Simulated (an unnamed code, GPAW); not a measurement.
# MoSeS (model structure): what the settings do to the optical spectrum

Aim: to see which settings the spectrum of MoSeS (model structure) depends on. The structure is a model built here, which may or may not match a known phase. The cell is first relaxed with the unnamed code.

Calculated with GPAW 26.7.0; DFT, PBE, plane-wave PAW (GPAW data sets), scalar-relativistic, RPA, optical limit.

### 1. The structure

The cell holds 3 atoms: 1 Mo, 1 Se and 1 S. Cell: a = 3.287 Å, b = 3.287 Å, c = 30.293 Å, α = 90.0°, β = 90.0°, γ = 120.0°. The S of the upper face replaced by Se in a single layer of MoS2. Vacuum lies along c. The height across the vacuum is the one that the program set for its solve, not the one typed.

### 2. Relaxation

The structure was built or cut out here, so it is relaxed before any spectrum is computed.

This step: DFT, PBE, plane-wave PAW, default files, scalar-relativistic, relaxation (unnamed code).

File input.yaml:

```yaml
crystal:
  lattice:
    - [3.2865315916, 2.9e-09, 0.0]
    - [-1.6432657983, 2.8462198472, 0.0]
    - [0.0, 0.0, 19.130296]
  atoms:
    - { symbol: Mo, position: [0.0, 0.0, 0.5] }
    - { symbol: Se, position: [0.6666666667, 0.3333333333, 0.5848495] }
    - { symbol: S, position: [0.6666666667, 0.3333333333, 0.4151505] }
  periodic: [true, true, false]
kpoints:
  mp_grid: { grid: [8, 8, 1] }
scf:
  occupations: { method: fermi_dirac, width: 0.05 }
hamiltonian:
  xc: pbe
output:
  forces: true
  stress: true
  write_density: true
  write_potential: true
  elf: true
  volumetric_format: npy
relax:
  f_tol: 0.02
  max_steps: 50
  cell: {}
```

Run with:

```
$ dft run input.yaml --threads 1 --pin off --max-ram 4096MiB --backend cpu --events-out ev --progress --plain --runs-dir out
```

Numbers of over 12 decimals in the logs are rounded to 6 here.

The log of the run:

```text
[...]
F+E_penalty+E_count = -11329.49409165 eV   max|allowed force component| = 7.472e-4 eV/Å   (the final SCF, on the basis selected at the relaxed cell)
  cell:  # Å, volume = 277.3102 Å³
    - [3.251232, 2.862299156194814e-9, 0]
    - [-1.625616, 2.815650, 0]
    - [0, 0, 30.292784]
  atoms:
    - { symbol: Mo, position: [6.101888331751648e-17, 3.766760775883917e-17, 0.313821] }
    - { symbol: Se, position: [0.666667, 0.333333, 0.370071] }
    - { symbol: S, position: [0.666667, 0.333333, 0.263378] }
[key lines of the parts left out:]
SCF converged after 7 iterations
Free energy (F): -11329.494092 eV
Fermi energy:    -4.821844 eV
P = ½ c Tr σ = 0.0013 N/m
```

Wall time 35 s (1 thread of Arm Neoverse V2, shared host); peak memory 0.46 GiB.

With the open boundary the program solves in a cell lengthened to 30.3 Å along the normal; volumes below are of that cell.

Step by step:

```csv
step,energy less that of the first step (eV),largest force component (eV/Å),volume (Å³)
1,0.0000,2.2898,283.36
2,-0.0886,1.2241,277.66
3,-0.1159,0.1176,277.28
4,-0.1165,0.0342,277.28
5,-0.1165,0.0008,277.31
6*,-0.1164,0.0007,277.31
```

Relaxation steps marked * repeat the geometry before them on a plane-wave basis chosen anew for their cell, so energy and pressure can jump there.

Forces are held to the 6 operations that the run works with; a distortion that breaks them can't arise in this run.

```csv
cell as run,before,after,change
a (Å),3.287,3.251,-1.1 %
b (Å),3.287,3.251,-1.1 %
```

The atoms that moved most (Å, along periodic axes as changes of fractional coordinates times the final cell, across vacuum about the mean position):

```csv
atom,dx,dy,dz,length
Mo1,0.000,0.000,-0.059,0.059
S3,0.000,0.000,0.036,0.036
Se2,0.000,0.000,0.022,0.022
```

Final coordinates:

```cif
data_structure
_symmetry_space_group_name_H-M 'P 1'
_symmetry_Int_Tables_number 1
_cell_length_a 3.2512
_cell_length_b 3.2512
_cell_length_c 30.2928
_cell_angle_alpha 90.000
_cell_angle_beta 90.000
_cell_angle_gamma 120.000
_cell_volume 277.31
loop_
_atom_site_label
_atom_site_type_symbol
_atom_site_fract_x
_atom_site_fract_y
_atom_site_fract_z
_atom_site_occupancy
Mo1 Mo 0.00000 0.00000 0.31382 1
Se2 Se 0.66667 0.33333 0.37007 1
S3 S 0.66667 0.33333 0.26338 1
```

The relaxation ends with a largest force component of 7.5e-4 eV/Å.

### 3. Ground state

First the ground state: is it a metal or has it a gap?

This step: DFT, PBE, plane-wave PAW (GPAW data sets), scalar-relativistic, ground state (GPAW 26.7.0).

The cell differs from the one that the last finished run ended in (c 30.293 → 19.130 Å).

File gs.py:

```python
from ase import Atoms
from ase.dft.bandgap import bandgap
from gpaw import GPAW, PW, FermiDirac

atoms = Atoms(['Mo', 'Se', 'S'],
              cell=[[3.251232339306, 0.000000002864, 0.000000000000],
                    [-1.625616172134, 2.815649798012, 0.000000000000],
                    [0.000000000000, 0.000000000000, 19.130296000000]],
              scaled_positions=[[0.000000000000, 0.000000000000, 0.495402978200],
                                [0.666666666667, 0.333333333333, 0.584474244100],
                                [0.666666666667, 0.333333333333, 0.415525755900]],
              pbc=[True, True, False])
atoms.calc = GPAW(mode=PW(450), xc='PBE', kpts={'size': (8, 8, 1), 'gamma': True},
                  occupations=FermiDirac(0.05), maxiter=150, txt='gs.txt')
print('energy (eV)', atoms.get_potential_energy())
print('Fermi level (eV)', atoms.calc.get_fermi_level())
print('valence electrons', atoms.calc.get_number_of_electrons())
print('gap (eV)', bandgap(atoms.calc, output=None)[0])
print('direct gap (eV)', bandgap(atoms.calc, direct=True, output=None)[0])
atoms.calc.write('gs.gpw')
```

Run with:

```
$ OMP_NUM_THREADS=1 python gs.py
```

The log of the run:

```text
__  _  _
 | _ |_)|_||  |
 |__||  | ||/\| - 26.7.0

Versions:
  Python: 3.12.14
  ASE:    3.29.0
  Numpy:  2.5.5
  Scipy:  1.18.1
  Libxc:  7.0.0

Input parameters:
  mode=PW(ecut=450.000000),
  kpts=MonkhorstPack(size=(8, 8, 1), gamma=True),
  maxiter=150,
  occupations=Occupations(name='fermi-dirac', width=0.05, fixmagmom=False),
  xc=XC(name='PBE')

Diagonalizing LCAO Hamiltonian
Converting LCAO to pw mode

[...]
|         18 |         4.184 |     0.000 |
|         19 |         4.517 |     0.000 |

Gap: 1.693 eV
Transition (v -> c):
  (s=0, k=0, n=12, [0.00, 0.00, 0.00]) -> (s=0, k=6, n=13, [0.38, 0.38, 0.00])
Direct/indirect transitions are different
Direct gap: 1.804 eV
Transition at: (s=0, k=6, n=12, [0.38, 0.38, 0.00])
vacuum-level: 4.352  # V

--- standard output ---
energy (eV) -21.166509
Fermi level (eV) -0.484225
valence electrons 26.0
gap (eV) 1.692504
direct gap (eV) 1.803851
[key lines of the parts left out:]
Converged in 12 steps
Free energy:     -21.166509
dipole moment: (-2.187815, -12.773035, 0.053115)  # |e|*Ang
```

Read-outs, printed or worked out from the files:

| Quantity | Value |
| --- | --- |
| energy | -21.17 eV |
| Fermi energy | -0.4842 eV |
| gap on the k-mesh | 1.693 eV |
| direct gap on the mesh | 1.804 eV |
| electrons | 26 |

There is a gap, 1.69 eV on this mesh (points off the mesh can give less), so no carriers' term is needed.

### 4. Bands for the response

At the fixed density, many empty bands are solved on the mesh of the response, since the spectrum sums over them.

This step: DFT, PBE, plane-wave PAW (GPAW data sets), scalar-relativistic, bands at fixed density (GPAW 26.7.0).

File nscf.py:

```python
from ase.dft.bandgap import bandgap
from gpaw import GPAW, FermiDirac

calc = GPAW('gs.gpw').fixed_density(kpts={'size': (20, 20, 1), 'gamma': True}, nbands=52, convergence={'bands': 46},
                                    occupations=FermiDirac(0.001), txt='nscf.txt')
print('gap (eV)', bandgap(calc, output=None)[0])
print('direct gap (eV)', bandgap(calc, direct=True, output=None)[0])
print('top band over the Fermi level (eV)', min(calc.get_eigenvalues(kpt=k)[45] for k in range(len(calc.get_ibz_k_points()))) - calc.get_fermi_level())
calc.write('full.gpw', mode='all')
```

Run with:

```
$ OMP_NUM_THREADS=1 python nscf.py
```

The log of the run:

```text
Diagonalizing LCAO Hamiltonian
Converting LCAO to pw mode
convergence criteria:
- Maximum integral of absolute [eigenst]ate change: 4e-08 eV^2 / valence electron
maximum number of iterations: 150

SCF iterations
|iter     |      energy | eigst |  dens |
|iter:   1||             | +3.40 |       |
|iter:   2||             | +2.06 |       |
|iter:   3||             | +1.16 |       |
[...]
|iter:  14||             | -6.73 |       |
|iter:  15||             | -7.09 |       |
|iter:  16||             | -7.48c|       |
SCF steps: 16
  __  _  _
 | _ |_)|_||  |
 |__||  | ||/\| - 26.7.0

Versions:
  Python: 3.12.14
  ASE:    3.29.0
  Numpy:  2.5.5
  Scipy:  1.18.1
  Libxc:  7.0.0

Input parameters:
  mode=PW(ecut=450.000000),
  convergence={'bands': 46},
  gpts=array([16, 16, 96]),
  kpts=MonkhorstPack(size=(20, 20, 1), gamma=True),
  maxiter=150,
  nbands=52,
  occupations=Occupations(name='fermi-dirac', width=0.001, fixmagmom=False),
  parallel={},
  xc=XC(name='PBE')

--- standard output ---
gap (eV) 1.570645
direct gap (eV) 1.600065
top band over the Fermi level (eV) 17.397729
```

This step gave:

```
gap on the k-mesh      : 1.571 eV
direct gap on the mesh : 1.600 eV
```

### 5. Dielectric function, RPA

Transitions between filled and empty bands, summed over the zone, give the optical response, so mesh, band count and broadening shape it.

The induced potential is part of this response.

This step: DFT, PBE, plane-wave PAW (GPAW data sets), scalar-relativistic, RPA, optical limit (GPAW 26.7.0).

File df.py:

```python
from gpaw.response.df import DielectricFunction

df = DielectricFunction('full.gpw', frequencies={'type': 'nonlinear', 'domega0': 0.03, 'omega2': 8},
                        ecut=50,
                        eta=0.05,
                        nbands=46,
                        truncation='2D',
                        txt='df.txt')
for direction in ['x', 'z']:
    df.get_polarizability(xc='RPA', direction=direction, filename=f'df_{direction}.csv')
```

Run with:

```
$ OMP_NUM_THREADS=1 python df.py
```

The log of the run:

```text
Using integrator: PointIntegrator
NonLinearFrequencyDescriptor(from 0.000 to 84.484 eV, 525 points)
Nonperiodic BCs:  [False False  True]
Using integrator: PointIntegrator
NonLinearFrequencyDescriptor(from 0.000 to 84.484 eV, 525 points)
Nonperiodic BCs:  [False False  True]

Calculating chi0 body with:
    Ground state adapter containing:
    Number of spins: 1
    Number of kpoints: 400
    Number of irreducible kpoints: 44
    Number of completely occupied states: 13
    Number of partially occupied states: 13

    Linear response parametrization:
    q_c: [0.0, 0.0, 0.0]
[...]
Calculating chi0 optical extensions with:
    Ground state adapter containing:
    Number of spins: 1
    Number of kpoints: 400
    Number of irreducible kpoints: 44
    Number of completely occupied states: 13
    Number of partially occupied states: 13

    Linear response parametrization:
    Number of frequency points: 525
    Planewave cutoff: 50.0
    Number of bands: 46
    Number of planewaves: 125
    Broadening (eta): 0.05
Integrating chi0 head and wings.

Symmetries of q_c:
    Direct symmetries (Uq -> q): 6
    Indirect symmetries (TUq -> q): 6
In total 12 allowed symmetries.

44 groups of equivalent kpoints. 89.0% reduction.

Integral kind: spectral function wings
```

This step gave:

```
static polarisability along x : 6.758 Å
```

The absorbance of the free sheet, E ∥ x has structure finer than the step of the table below, so its rows give means over 0.5 eV, whole bins alone (the curve runs from 0 to 17.4 eV). Peaks (eV: height): 2.94: 23.7, 3.55: 19.8, 3.89: 17.5, 4.75: 14.9, 6.07: 14.8, 8.96: 9.04, 10.24: 14.2.

Sum at mesh points, not converged in k; values under the direct gap are tails of Lorentzian lines. Absorbance of the free sheet, E ∥ x against photon energy; means over each step:

```csv
photon energy (eV),"absorbance of the free sheet, E ∥ x (%)"
0.5,0.0141
1.0,0.0782
1.5,1.24
2.0,4.10
2.5,12.7
3.0,18.4
3.5,15.7
4.0,15.9
4.5,12.7
5.0,12.1
5.5,11.7
6.0,13.4
6.5,9.49
7.0,7.11
7.5,6.20
8.0,4.67
8.5,7.18
9.0,7.70
9.5,8.54
10.0,11.7
10.5,12.0
11.0,11.2
11.5,10.6
12.0,8.33
12.5,8.43
13.0,8.48
13.5,6.63
14.0,6.94
14.5,6.33
15.0,6.13
15.5,5.35
16.0,4.62
16.5,3.70
17.0,4.79
```

### 6. Fewer bands

Transitions reach only as high as the empty bands summed, and the bands left out also lower the static response.

df.py: that of step 5 with these lines changed.

```diff
@@ -5,6 +5,6 @@
                         eta=0.05,
-                        nbands=46,
+                        nbands=24,
                         truncation='2D',
                         txt='df.txt')
-for direction in ['x', 'z']:
+for direction in ['x']:
     df.get_polarizability(xc='RPA', direction=direction, filename=f'df_{direction}.csv')
```

Run with:

```
$ OMP_NUM_THREADS=1 python df.py
```

The log of the run:

```text
Using integrator: PointIntegrator
NonLinearFrequencyDescriptor(from 0.000 to 72.254 eV, 509 points)
Nonperiodic BCs:  [False False  True]
Using integrator: PointIntegrator
NonLinearFrequencyDescriptor(from 0.000 to 72.254 eV, 509 points)
Nonperiodic BCs:  [False False  True]

Calculating chi0 body with:
    Ground state adapter containing:
    Number of spins: 1
    Number of kpoints: 400
    Number of irreducible kpoints: 44
    Number of completely occupied states: 13
    Number of partially occupied states: 13

    Linear response parametrization:
    q_c: [0.0, 0.0, 0.0]
[...]
Calculating chi0 optical extensions with:
    Ground state adapter containing:
    Number of spins: 1
    Number of kpoints: 400
    Number of irreducible kpoints: 44
    Number of completely occupied states: 13
    Number of partially occupied states: 13

    Linear response parametrization:
    Number of frequency points: 509
    Planewave cutoff: 50.0
    Number of bands: 24
    Number of planewaves: 125
    Broadening (eta): 0.05
Integrating chi0 head and wings.

Symmetries of q_c:
    Direct symmetries (Uq -> q): 6
    Indirect symmetries (TUq -> q): 6
In total 12 allowed symmetries.

44 groups of equivalent kpoints. 89.0% reduction.

Integral kind: spectral function wings
```

Read-outs, printed or worked out from the files:

```
static polarisability along x : 6.595 Å
```

The runs together. The absorbance of the free sheet by photon energy; read off at these points:

```csv
photon energy (eV),base run (%),fewer bands (%)
0.00,0,0
0.50,0.0125,0.0123
1.00,0.0698,0.0690
1.50,0.831,0.814
2.00,2.80,2.74
2.50,15.2,15.0
2.94,23.6,23.6
3.00,19.8,20.0
3.50,19.0,19.0
3.89,17.4,17.5
4.00,15.9,15.9
4.50,10.4,10.5
4.75,14.9,14.9
5.00,13.2,13.2
5.50,12.3,12.3
6.00,14.0,-
6.07,14.8,-
6.50,9.75,-
7.00,7.77,-
7.50,6.12,-
8.00,4.71,-
8.50,7.94,-
9.00,8.53,-
9.50,9.14,-
10.00,11.2,-
10.50,11.8,-
11.00,11.2,-
11.50,10.8,-
12.00,8.11,-
12.50,9.04,-
13.00,8.60,-
13.50,6.29,-
14.00,6.90,-
14.50,6.09,-
15.00,6.47,-
15.50,5.25,-
16.00,4.67,-
16.50,3.48,-
17.00,5.09,-
```

The static polarisability goes from 6.76 to 6.59 Å.

### 7. Another setting tried

In this try the input is made faulty on purpose, to show what that does.

df.py: that of step 6 with these lines changed.

```diff
@@ -4,4 +4,4 @@
                         ecut=50,
-                        eta=0.05,
-                        nbands=24,
+                        eta=2.0,
+                        nbands=46,
                         truncation='2D',
```

Run with:

```
$ OMP_NUM_THREADS=1 python df.py
```

The log of the run:

```text
Using integrator: PointIntegrator
NonLinearFrequencyDescriptor(from 0.000 to 84.484 eV, 525 points)
Nonperiodic BCs:  [False False  True]
Using integrator: PointIntegrator
NonLinearFrequencyDescriptor(from 0.000 to 84.484 eV, 525 points)
Nonperiodic BCs:  [False False  True]

Calculating chi0 body with:
    Ground state adapter containing:
    Number of spins: 1
    Number of kpoints: 400
    Number of irreducible kpoints: 44
    Number of completely occupied states: 13
    Number of partially occupied states: 13

    Linear response parametrization:
    q_c: [0.0, 0.0, 0.0]
    Number of frequency points: 525
    Planewave cutoff: 50.0
    Number of bands: 46
    Number of planewaves: 125
    Broadening (eta): 2.0

Integrating chi0 body.

Symmetries of q_c:
    Direct symmetries (Uq -> q): 6
    Indirect symmetries (TUq -> q): 6
In total 12 allowed symmetries.

44 groups of equivalent kpoints. 89.0% reduction.

Integral kind: spectral function

Calculating chi0 optical extensions with:
    Ground state adapter containing:
    Number of spins: 1
    Number of kpoints: 400
    Number of irreducible kpoints: 44
    Number of completely occupied states: 13
    Number of partially occupied states: 13

    Linear response parametrization:
    Number of frequency points: 525
    Planewave cutoff: 50.0
    Number of bands: 46
    Number of planewaves: 125
    Broadening (eta): 2.0
Integrating chi0 head and wings.

Symmetries of q_c:
    Direct symmetries (Uq -> q): 6
    Indirect symmetries (TUq -> q): 6
In total 12 allowed symmetries.

44 groups of equivalent kpoints. 89.0% reduction.

Integral kind: spectral function wings
```

The run finished. A setting was moved off its sound value on purpose, so it serves as a test and not as the result.

The fault put into the input: a broadening of electronvolts.

The base run's input doesn't have this fault.

The static polarisability goes from 6.76 to 4.97 Å. The lines are 2 eV wide here and 0.05 eV there, which moves peaks by itself.

The absorbance of the free sheet has structure finer than the step of the table below, so its rows give means over 0.5 eV, whole bins alone (the curve runs from 0 to 17.4 eV). Peaks (eV: height): sound run 2.94: 23.7, 3.55: 19.8, 3.89: 17.5, 4.75: 14.9, 6.07: 14.8, 8.96: 9.04, 10.24: 14.2; this run 5.47: 9.46.

The runs together. The absorbance of the free sheet by photon energy; means over each step:

```csv
photon energy (eV),sound run (%),this run (%)
0.5,0.0141,0.204
1.0,0.0782,0.784
1.5,1.24,1.77
2.0,4.10,3.14
2.5,12.7,4.72
3.0,18.4,6.28
3.5,15.7,7.58
4.0,15.9,8.51
4.5,12.7,9.09
5.0,12.1,9.38
5.5,11.7,9.46
6.0,13.4,9.37
6.5,9.49,9.16
7.0,7.11,8.89
7.5,6.20,8.63
8.0,4.67,8.47
8.5,7.18,8.43
9.0,7.70,8.50
9.5,8.54,8.64
10.0,11.7,8.78
10.5,12.0,8.86
11.0,11.2,8.84
11.5,10.6,8.71
12.0,8.33,8.49
12.5,8.43,8.22
13.0,8.48,7.92
13.5,6.63,7.60
14.0,6.94,7.28
14.5,6.33,6.97
15.0,6.13,6.66
15.5,5.35,6.37
16.0,4.62,6.10
16.5,3.70,5.88
17.0,4.79,5.69
```

(Continued in part 2 of 2.)

[Machine, clock and banner lines and Python warnings are left out of the logs.]

[Logs are printed without paths, hosts, clocks, repeated set-up lines and the standing remarks that a program may print on its own settings, such as how far it seeks lower states.]

[Hosts, paths, dates, database ids (printed as entryN), source tags and the programs' standing remarks are cut or masked in the printed files.]
